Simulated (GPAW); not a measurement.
# Cost against accuracy in the optics of NaCl, part 2 of 2

Aim: to see which settings the spectrum of NaCl depends on, and what each costs. The cell comes from an older database entry, whose edges can differ from later determinations, mostly by under a per cent.

GPAW 26.7.0; DFT, PBE, plane-wave PAW (GPAW data sets), scalar-relativistic, RPA, optical limit.

So far, electronic dielectric constant ε∞, mean over x, y and z (by symmetry where fewer were run): step 3 (dielectric function, RPA) 2.33.

The database entry behind the starting cell differs from later determinations by our own check (an axis about 0.4 % short against later determinations), so it need not match the best structure at ambient conditions.

### Step 7. Scissors of 1.6 eV

Contents of df.py:

```python
from gpaw.response.df import DielectricFunction

df = DielectricFunction('full.gpw', frequencies={'type': 'nonlinear', 'domega0': 0.03, 'omega2': 8},
                        ecut=50,
                        eta=0.15,
                        nbands=41,
                        eshift=1.6,
                        txt='df.txt')
for direction in ['x']:
    df.get_dielectric_function(xc='RPA', direction=direction, filename=f'df_{direction}.csv')
```

Run with:

```
$ OMP_NUM_THREADS=1 python df.py
```

Numbers of over 12 decimals in the logs are rounded to 6 here.

Output:

```text
Using integrator: PointIntegrator
NonLinearFrequencyDescriptor(from 0.000 to 69.002 eV, 504 points)
Nonperiodic BCs:  [False False False]
Using integrator: PointIntegrator
NonLinearFrequencyDescriptor(from 0.000 to 69.002 eV, 504 points)
Nonperiodic BCs:  [False False False]

Calculating chi0 body with:
    Ground state adapter containing:
    Number of spins: 1
    Number of kpoints: 1331
    Number of irreducible kpoints: 56
    Number of completely occupied states: 7
    Number of partially occupied states: 7

    Linear response parametrization:
    q_c: [0.0, 0.0, 0.0]
[...]
Calculating chi0 optical extensions with:
    Ground state adapter containing:
    Number of spins: 1
    Number of kpoints: 1331
    Number of irreducible kpoints: 56
    Number of completely occupied states: 7
    Number of partially occupied states: 7

    Linear response parametrization:
    Number of frequency points: 504
    Planewave cutoff: 50.0
    Number of bands: 41
    Number of planewaves: 27
    Broadening (eta): 0.15
Integrating chi0 head and wings.

Symmetries of q_c:
    Direct symmetries (Uq -> q): 48
    Indirect symmetries (TUq -> q): 0
In total 48 allowed symmetries.

56 groups of equivalent kpoints. 95.792637% reduction.

Integral kind: spectral function wings
```

It took 10 s on 1 thread of Arm Neoverse V1, shared host; peak memory 0.21 GiB.

Read-outs, printed or worked out from the files:

```
electronic dielectric constant ε∞, mean over x, y and z (by symmetry where fewer were run) : 2.161
main peak of Im epsilon, first axis                                                        : 10.44 eV
```

The Im ε has structure finer than the step of the table below, so its rows give means over 0.5 eV, whole bins alone (the curve runs from 0 to 14.0 eV). Peaks (eV: height): base run 8.83: 2.95, 11.48: 2.39; scissors of 1.6 eV 10.45: 2.95, 13.08: 2.41.

The runs together. The Im ε by photon energy; means over each step:

| photon energy (eV) | base run | scissors of 1.6 eV |
| --- | --- | --- |
| 0.5 | 0.00218 | 0.00130 |
| 1.0 | 0.00446 | 0.00264 |
| 1.5 | 0.00698 | 0.00406 |
| 2.0 | 0.00988 | 0.00561 |
| 2.5 | 0.0134 | 0.00737 |
| 3.0 | 0.0180 | 0.00942 |
| 3.5 | 0.0244 | 0.0119 |
| 4.0 | 0.0345 | 0.0150 |
| 4.5 | 0.0548 | 0.0191 |
| 5.0 | 0.138 | 0.0249 |
| 5.5 | 0.459 | 0.0338 |
| 6.0 | 0.733 | 0.0508 |
| 6.5 | 0.849 | 0.110 |
| 7.0 | 1.19 | 0.397 |
| 7.5 | 1.85 | 0.656 |
| 8.0 | 2.26 | 0.816 |
| 8.5 | 2.71 | 1.18 |
| 9.0 | 2.57 | 1.65 |
| 9.5 | 1.80 | 2.21 |
| 10.0 | 1.66 | 2.66 |
| 10.5 | 1.82 | 2.70 |
| 11.0 | 2.11 | 1.86 |
| 11.5 | 2.30 | 1.68 |
| 12.0 | 2.03 | 1.78 |
| 12.5 | 1.74 | 2.07 |
| 13.0 | 1.45 | 2.30 |
| 13.5 | 1.47 | 2.11 |

ε∞ goes from 2.33 to 2.16 and the main peak goes from 8.84 to 10.4 eV, at about the same cost with the bands' step included (this step alone took 10 s, against 10 s).

### Step 8. Scissors of 2 eV

df.py: that of step 7 with these lines changed.

```diff
@@ -6,3 +6,3 @@
                         nbands=41,
-                        eshift=1.6,
+                        eshift=2.0,
                         txt='df.txt')
```

Run with:

```
$ OMP_NUM_THREADS=1 python df.py
```

Output:

```text
Using integrator: PointIntegrator
NonLinearFrequencyDescriptor(from 0.000 to 69.002 eV, 504 points)
Nonperiodic BCs:  [False False False]
Using integrator: PointIntegrator
NonLinearFrequencyDescriptor(from 0.000 to 69.002 eV, 504 points)
Nonperiodic BCs:  [False False False]

Calculating chi0 body with:
    Ground state adapter containing:
    Number of spins: 1
    Number of kpoints: 1331
    Number of irreducible kpoints: 56
    Number of completely occupied states: 7
    Number of partially occupied states: 7

    Linear response parametrization:
    q_c: [0.0, 0.0, 0.0]
[...]
Calculating chi0 optical extensions with:
    Ground state adapter containing:
    Number of spins: 1
    Number of kpoints: 1331
    Number of irreducible kpoints: 56
    Number of completely occupied states: 7
    Number of partially occupied states: 7

    Linear response parametrization:
    Number of frequency points: 504
    Planewave cutoff: 50.0
    Number of bands: 41
    Number of planewaves: 27
    Broadening (eta): 0.15
Integrating chi0 head and wings.

Symmetries of q_c:
    Direct symmetries (Uq -> q): 48
    Indirect symmetries (TUq -> q): 0
In total 48 allowed symmetries.

56 groups of equivalent kpoints. 95.792637% reduction.

Integral kind: spectral function wings
```

Wall time 10 s (1 thread); peak memory 0.21 GiB.

Read-outs, printed or worked out from the files:

```
electronic dielectric constant ε∞, mean over x, y and z (by symmetry where fewer were run) : 2.126
main peak of Im epsilon, first axis                                                        : 10.85 eV
```

The runs together. The Im ε by photon energy; read off at these points:

```
photon energy (eV)  base run  scissors of 2 eV
             0.000         0                 0
             0.250   0.00108            5.8e-4
             0.500   0.00217           0.00116
             0.750   0.00329           0.00175
             1.000   0.00445           0.00235
             1.250   0.00567           0.00296
             1.500   0.00696           0.00360
             1.750   0.00835           0.00427
             2.000   0.00985           0.00497
             2.250    0.0115           0.00570
             2.500    0.0134           0.00649
             2.750    0.0155           0.00733
             3.000    0.0179           0.00823
             3.250    0.0208           0.00922
             3.500    0.0243            0.0103
             3.750    0.0286            0.0115
             4.000    0.0342            0.0128
             4.250    0.0418            0.0143
             4.500    0.0533            0.0160
             4.750    0.0736            0.0180
             5.000     0.126            0.0203
             5.250     0.243            0.0231
             5.500     0.525            0.0265
             5.750     0.531            0.0307
             6.000     0.698            0.0362
             6.177     0.970            0.0413
             6.250     0.883            0.0438
             6.500     0.720            0.0552
             6.750      1.18            0.0755
             6.930      1.29             0.106
             7.000      1.20             0.127
             7.250      1.27             0.246
             7.500      1.94             0.524
             7.750      2.21             0.535
             8.000      2.18             0.707
             8.250      2.55             0.878
             8.500      2.78             0.730
             8.750      2.81              1.19
             8.831      2.95              1.26
             9.000      2.66              1.20
             9.250      1.95              1.28
             9.500      1.75              1.94
             9.750      1.75              2.21
            10.000      1.62              2.18
            10.250      1.73              2.56
            10.500      1.80              2.78
            10.750      1.96              2.81
            10.881      2.10              2.94
            11.000      2.13              2.67
            11.250      2.17              1.95
            11.500      2.39              1.75
            11.750      2.20              1.76
            12.000      2.01              1.63
            12.250      1.94              1.73
            12.500      1.74              1.81
            12.750      1.56              1.97
            13.000      1.40              2.15
            13.250      1.45              2.18
            13.500      1.50              2.41
            13.750      1.43              2.23
```

ε∞ goes from 2.33 to 2.13 and the main peak goes from 8.84 to 10.8 eV, at about the same cost with the bands' step included (this step alone took 10 s, against 10 s).

The most distinct maxima of the Im ε (base run) lie at 8.83 and 11.48 eV, the highest at 8.83 eV. 

### Step 9. The ladder

Times include the step that made the bands; memory is that of the last step alone.

Times are for 1 thread of Arm Neoverse V1, shared host. The runs compared:

```
no.                       run  electronic dielectric constant ε∞, mean over x, y and z (by symmetry where fewer were run)  main peak of Im epsilon, first axis (eV)  time  memory (GiB)
  1  dielectric function, RPA                                                                                       2.327                                     8.844  98 s          0.21
  2        scissors of 0.4 eV                                                                                       2.281                                     9.243  98 s          0.21
  3        scissors of 0.8 eV                                                                                       2.238                                     9.643  98 s          0.21
  4        scissors of 1.2 eV                                                                                       2.198                                     10.04  98 s          0.21
  5        scissors of 1.6 eV                                                                                       2.161                                     10.44  98 s          0.21
  6          scissors of 2 eV                                                                                       2.126                                     10.85  98 s          0.21
```

### Step 10. Outcome

| Property | Result |
| --- | --- |
| electronic dielectric constant ε∞, mean over x, y and z (by symmetry where fewer were run) (RPA) | 2.33 |
| main peak of Im epsilon, first axis | 8.84 eV |

ε∞ moves most in “scissors of 2 eV” (-9 %), “scissors of 1.6 eV” (-7 %) and “scissors of 1.2 eV” (-6 %). On the mesh the gap is 5.16 eV and the least direct gap 5.16 eV. Across the runs of step 9 the electronic dielectric constant ε∞, mean over x, y and z (by symmetry where fewer were run) runs from 2.13 (scissors of 2 eV) to 2.33 (dielectric function, RPA). Excitons and phonon-assisted transitions are missing; PBE gaps are as a rule too small, which pulls the onset down and ε∞ up. The sum runs over mesh points, so small or evenly spaced maxima can still be ripples of the mesh.

[Machine, clock and banner lines and Python warnings are left out of the logs.]

[Logs are printed without paths, hosts, clocks, repeated set-up lines and the standing remarks that a program may print on its own settings, such as how far it seeks lower states.]

[Hosts, paths, dates, database ids (printed as entryN), source tags and the programs' standing remarks are cut or masked in the printed files.]
